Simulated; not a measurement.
# Calculated records

```xyz
2
Lattice="0.000 2.784 2.784 2.784 0.000 2.784 2.784 2.784 0.000" Properties=species:S:1:pos:R:3 pbc="T T T" subject="Heat carried by phonons in ZnSe (Stilleite, F-43m)" method="DFT LDA, scalar-relativistic, plane waves, PAW; PAW set soft_1" program="unnamed code" settings_of_one_run="cutoff 420 eV, 12×12×12 k-mesh, fixed occupations, search for lower states off, third order supercell 3×3×3, pair cutoff 4.766 Å, distances inside cutoff 3, atoms in the supercell 54, q-mesh of the transport sums 19×19×19, isotopes natural, dipole term asked on, 6×6×6 q-mesh, PAW set soft 1" cost="4 runs, 27 min in all on 1 × NVIDIA GB200 with 18 threads of Arm Neoverse V2, shared host (the runs of this entry)" notes="The program’s warnings: phonon interpolation lacks quadrupole term, rigid motions undeclared and third order batch solves more supercells. A measured thermal conductivity near room temperature is 19 W/m/K (arXiv:1611.05714); the calculated 26.4 W/m/K differs by +39 %. The relaxed cell is 5 % smaller in volume than the database cell, which stiffens most phonons and usually raises κ; no run here tested that. Four-phonon, defect and boundary scattering, which are left out, would lower the calculated value; thermal expansion is left out too. The conductivities include the coherence part between close branches; the shares for grains, isotopes, branches and paths are of the relaxation-time populations alone. Cubic couplings among atoms farther apart than the pair cutoff are dropped, and neither the cutoff nor the q-mesh was shown to be converged here." highest_frequency="252.8 cm⁻¹" debye_temperature_from_the_second_moment="324 K" kappa_at_300_k_relaxation_time="25.38 W/m/K" kappa_at_300_k_full_solution="26.42 W/m/K" mean_free_path_at_half_of_kappa="219 nm" share_of_kappa_above_the_three_lowest_branches="0.027"
Zn    0.000    0.000    0.000
Se    1.392    1.392    1.392
```

```xyz
2
Lattice="0.000 2.366 2.366 2.366 0.000 2.366 2.366 2.366 0.000" Properties=species:S:1:pos:R:3 pbc="T T T" subject="Phonon transport in BAs (F-43m)" method="DFT LDA, scalar-relativistic, plane waves, PAW; PAW set soft_1" program="unnamed code" settings_of_one_run="cutoff 420 eV, 12×12×12 k-mesh, fixed occupations, search for lower states off, third order supercell 4×4×4, pair cutoff 5.306 Å, distances inside cutoff 5, atoms in the supercell 128, q-mesh of the transport sums 23×23×23, isotopes natural, dipole term asked on, 4×4×4 supercell, PAW set soft 1" notes="The program’s warnings: device shed, phonon interpolation lacks quadrupole term and rigid motions undeclared. A measured thermal conductivity near room temperature is 1160 W/m/K (arxiv:1910.02152); the calculated 1072 W/m/K differs by -8 %. Part of this agreement may be a cancellation, since four-phonon scattering and the shift of frequencies with temperature are both left out, and a relaxation-time value usually lies below the full solution. The conductivities include the coherence part between close branches; the shares for grains, isotopes, branches and paths are of the relaxation-time populations alone. Cubic couplings among atoms farther apart than the pair cutoff are dropped, and neither the cutoff nor the q-mesh was shown to be converged here." highest_frequency="740.9 cm⁻¹" debye_temperature_from_the_second_moment="934 K" kappa_at_300_k_relaxation_time="1072 W/m/K" mean_free_path_at_half_of_kappa="1090 nm" share_of_kappa_above_the_three_lowest_branches="0"
B     0.000    0.000    0.000
As    1.183    1.183    1.183
```

```xyz
2
Lattice="0.000 2.923 2.923 2.923 0.000 2.923 2.923 2.923 0.000" Properties=species:S:1:pos:R:3 pbc="T T T" subject="Heat carried by phonons in PbS (Galena, Fm-3m)" method="DFT LDA, scalar-relativistic, plane waves, PAW; PAW set soft_1" program="unnamed code" settings_of_one_run="cutoff 420 eV, 12×12×12 k-mesh, Gaussian occupations, smearing width 0.01 eV, search for lower states off, third order supercell 3×3×3, pair cutoff 5.213 Å, distances inside cutoff 3, atoms in the supercell 54, q-mesh of the transport sums 19×19×19, isotopes natural, 6×6×6 q-mesh, PAW set soft 1" cost="4 runs, 6.7 min in all on 1 × NVIDIA GB200 with 18 threads of Arm Neoverse V2, shared host (the runs of this entry)" notes="The database entry behind the starting cell differs from later determinations by our own check (about 0.1 % short). The program’s warnings: phonon interpolation lacks dipole term and third order batch solves more supercells. A measured thermal conductivity near room temperature is 2.9 W/m/K (arXiv:1611.05714); the calculated 3.34 W/m/K differs by +15 %. The relaxed cell is 4 % smaller in volume than the database cell, which stiffens most phonons and usually raises κ; no run here tested that. Four-phonon, defect and boundary scattering, which are left out, would lower the calculated value; thermal expansion is left out too. The dipole–dipole term is absent, so optical branches near the zone centre lack their LO–TO splitting and κ is less certain. The conductivities include the coherence part between close branches; the shares for grains, isotopes, branches and paths are of the relaxation-time populations alone. Cubic couplings among atoms farther apart than the pair cutoff are dropped, and neither the cutoff nor the q-mesh was shown to be converged here." highest_frequency="248.4 cm⁻¹" debye_temperature_from_the_second_moment="250 K" kappa_at_300_k_relaxation_time="3.116 W/m/K" kappa_at_300_k_full_solution="3.343 W/m/K" mean_free_path_at_half_of_kappa="9.99 nm" share_of_kappa_above_the_three_lowest_branches="0.266"
Pb    0.000    0.000    0.000
S     2.923    2.923    2.923
```

```xyz
10
Lattice="2.364 1.365 4.297 -2.364 1.365 4.297 0.000 -2.730 4.297" Properties=species:S:1:pos:R:3 pbc="T T T" subject="Al2O3 (Corundum, R-3c): lattice thermal conductivity" method="DFT LDA, scalar-relativistic, plane waves, PAW; PAW set soft_1" program="unnamed code" settings_of_one_run="cutoff 420 eV, 6×6×6 k-mesh, fixed occupations, search for lower states off, third order supercell 2×2×2, pair cutoff 3.44 Å, distances inside cutoff 9, atoms in the supercell 80, q-mesh of the transport sums 13×13×13, isotopes natural, dipole term asked on, 2×2×2 supercell, PAW set soft 1" cost="5 runs, 17 min in all on 1 × NVIDIA GB200 with 18 threads of Arm Neoverse V2, shared host (the runs of this entry)" notes="The program’s warnings: phonon interpolation lacks quadrupole term and rigid motions undeclared. The first rung (80 atoms, cutoff 3.00 Å) gave 39.9 W/(m K) by relaxation time for 0.43 times the cost of the last; short cutoffs miss scattering channels and can err either way, and the meshes changed too. A measured thermal conductivity near room temperature is 30 W/m/K (arXiv:1611.05714); the calculated 38.9 W/m/K differs by +30 %. Four-phonon, defect and boundary scattering, which are left out, would lower the calculated value; thermal expansion is left out too. The conductivities include the coherence part between close branches; the shares for grains, isotopes, branches and paths are of the relaxation-time populations alone. Cubic couplings among atoms farther apart than the pair cutoff are dropped, and neither the cutoff nor the q-mesh was shown to be converged here." highest_frequency="899.3 cm⁻¹" debye_temperature_from_the_second_moment="981 K" kappa_at_300_k_relaxation_time="38.88 W/m/K" mean_free_path_at_half_of_kappa="45.3 nm" share_of_kappa_above_the_three_lowest_branches="0.28"
Al    0.000    0.000    4.537
Al    0.000    0.000    1.908
Al    0.000    0.000    8.353
Al    0.000    0.000   10.982
O    -0.918    1.365    7.519
O    -0.723   -1.478    7.519
O     1.641    0.113    7.519
O     0.918   -1.365    5.371
O     0.723    1.478    5.371
O    -1.641   -0.113    5.371
```

```xyz
2
Lattice="0.000 2.726 2.726 2.726 0.000 2.726 2.726 2.726 0.000" Properties=species:S:1:pos:R:3 pbc="T T T" subject="GaP (F-43m): lattice thermal conductivity" method="DFT r2SCAN, scalar-relativistic, plane waves, PAW; PAW set soft_1" program="unnamed code" settings_of_one_run="cutoff 500 eV, 12×12×12 k-mesh, fixed occupations, search for lower states off, third order supercell 3×3×3, pair cutoff 4.67 Å, distances inside cutoff 3, atoms in the supercell 54, q-mesh of the transport sums 19×19×19, isotopes natural, dipole term asked on, 6×6×6 q-mesh, PAW set soft 1" cost="4 runs, 15 min in all on 1 × NVIDIA GB200 with 18 threads of Arm Neoverse V2, shared host (the runs of this entry)" notes="The program’s warnings: phonon interpolation lacks quadrupole term and rigid motions undeclared. A measured thermal conductivity near room temperature is 100 W/m/K (arXiv:1611.05714); the calculated 130 W/m/K differs by +30 %. Four-phonon, defect and boundary scattering, which are left out, would lower the calculated value; thermal expansion is left out too. The conductivities include the coherence part between close branches; the shares for grains, isotopes, branches and paths are of the relaxation-time populations alone. Cubic couplings among atoms farther apart than the pair cutoff are dropped, and neither the cutoff nor the q-mesh was shown to be converged here." highest_frequency="396.7 cm⁻¹" debye_temperature_from_the_second_moment="516 K" kappa_at_300_k_relaxation_time="127 W/m/K" kappa_at_300_k_full_solution="130.2 W/m/K" mean_free_path_at_half_of_kappa="987 nm" share_of_kappa_above_the_three_lowest_branches="0.006"
Ga    0.000    0.000    0.000
P     1.363    1.363    1.363
```

```xyz
2
Lattice="0.000 3.118 3.118 3.118 0.000 3.118 3.118 3.118 0.000" Properties=species:S:1:pos:R:3 pbc="T T T" subject="SnTe (Fm-3m): lattice thermal conductivity" method="DFT LDA, scalar-relativistic, plane waves, PAW; PAW set soft_1" program="unnamed code" settings_of_one_run="cutoff 420 eV, 12×12×12 k-mesh, Gaussian occupations, smearing width 0.01 eV, search for lower states off, third order supercell 3×3×3, pair cutoff 4.559 Å, distances inside cutoff 2, atoms in the supercell 54, q-mesh of the transport sums 17×17×17, isotopes natural, 6×6×6 q-mesh, PAW set soft 1" notes="The database entry behind the starting cell differs from later determinations by our own check (about 0.3 % short). The program’s warnings: device shed and phonon interpolation lacks dipole term. The first rung (16 atoms, cutoff 3.27 Å) gave 5.65 W/(m K) by relaxation time for 0.11 times the cost of the last; short cutoffs miss scattering channels and can err either way, and the meshes changed too. The dipole–dipole term is absent, so optical branches near the zone centre lack their LO–TO splitting and κ is less certain. The conductivities include the coherence part between close branches; the shares for grains, isotopes, branches and paths are of the relaxation-time populations alone. Cubic couplings among atoms farther apart than the pair cutoff are dropped, and neither the cutoff nor the q-mesh was shown to be converged here." highest_frequency="144.3 cm⁻¹" debye_temperature_from_the_second_moment="159 K" kappa_at_300_k_relaxation_time="5.496 W/m/K" kappa_at_300_k_full_solution="7.015 W/m/K" mean_free_path_at_half_of_kappa="11.3 nm" share_of_kappa_above_the_three_lowest_branches="0.265"
Sn    0.000    0.000    0.000
Te    3.118    3.118    3.118
```

```xyz
4
Lattice="3.235 0.000 0.000 -1.618 2.802 0.000 0.000 0.000 5.211" Properties=species:S:1:pos:R:3 pbc="T T T" subject="ZnO (zincite, P6_3mc): lattice thermal conductivity" method="DFT r2SCAN, scalar-relativistic, plane waves, PAW; PAW set soft_1" program="unnamed code" settings_of_one_run="cutoff 500 eV, 9×9×6 k-mesh, fixed occupations, search for lower states off, third order supercell 3×3×2, pair cutoff 3.385 Å, distances inside cutoff 2, atoms in the supercell 72, q-mesh of the transport sums 17×17×9, isotopes natural, dipole term asked on, 3×3×2 supercell, PAW set soft 1" cost="4 runs, 15 min in all on 1 × NVIDIA GB200 with 18 threads of Arm Neoverse V2, shared host (the runs of this entry)" notes="The program’s warnings: phonon interpolation lacks quadrupole term and rigid motions undeclared. A measured thermal conductivity near room temperature is 60 W/m/K (arXiv:1611.05714); the calculated 45.2 W/m/K differs by -25 %. Missing scattering can’t explain a value that is too low; the supercell, the cutoff, the meshes, the functional and the use of 0 K frequencies can. The conductivities include the coherence part between close branches; the shares for grains, isotopes, branches and paths are of the relaxation-time populations alone. Cubic couplings among atoms farther apart than the pair cutoff are dropped, and neither the cutoff nor the q-mesh was shown to be converged here." highest_frequency="564.5 cm⁻¹" debye_temperature_from_the_second_moment="670 K" kappa_at_300_k_relaxation_time="42.11 W/m/K" kappa_at_300_k_full_solution="45.24 W/m/K" mean_free_path_at_half_of_kappa="82.2 nm" share_of_kappa_above_the_three_lowest_branches="0.257"
Zn    0.000    1.868    2.604
Zn    1.618    0.934   -0.002
O     1.618    0.934    1.977
O     0.000    1.868    4.582
```

Wall times in the study that this comes from, which may hold more runs than are used here (LDA, BAs, cutoff 420 eV), all on 1 × NVIDIA GB200 (shared by up to 2 runs) with 18 threads of Arm Neoverse V2, shared host:

| run | atoms | k-mesh | supercell | third-order supercell | dense mesh | wall time |
| --- | --- | --- | --- | --- | --- | --- |
| SCF | 2 | 6×6×6 | – | – | – | 0.77 s |
| cell relaxation | 2 | 10×10×10 | – | – | – | 2 s |
| cell relaxation | 2 | 12×12×12 | – | – | – | 1.8 s |
| finite-displacement phonons and thermal conductivity | 2 in the unit cell | 12×12×12 | 4×4×4 | 4×4×4 | 23×23×23 | 24 min |

[Logs are printed without paths, hosts, clocks, repeated set-up lines and the standing remarks that a program may print on its own settings, such as how far it seeks lower states.]

[Hosts, paths, dates, database ids (printed as entryN), source tags and the programs' standing remarks are cut or masked in the printed files.]

[A step with changed settings may run another functional than the one named; its input shows which.]
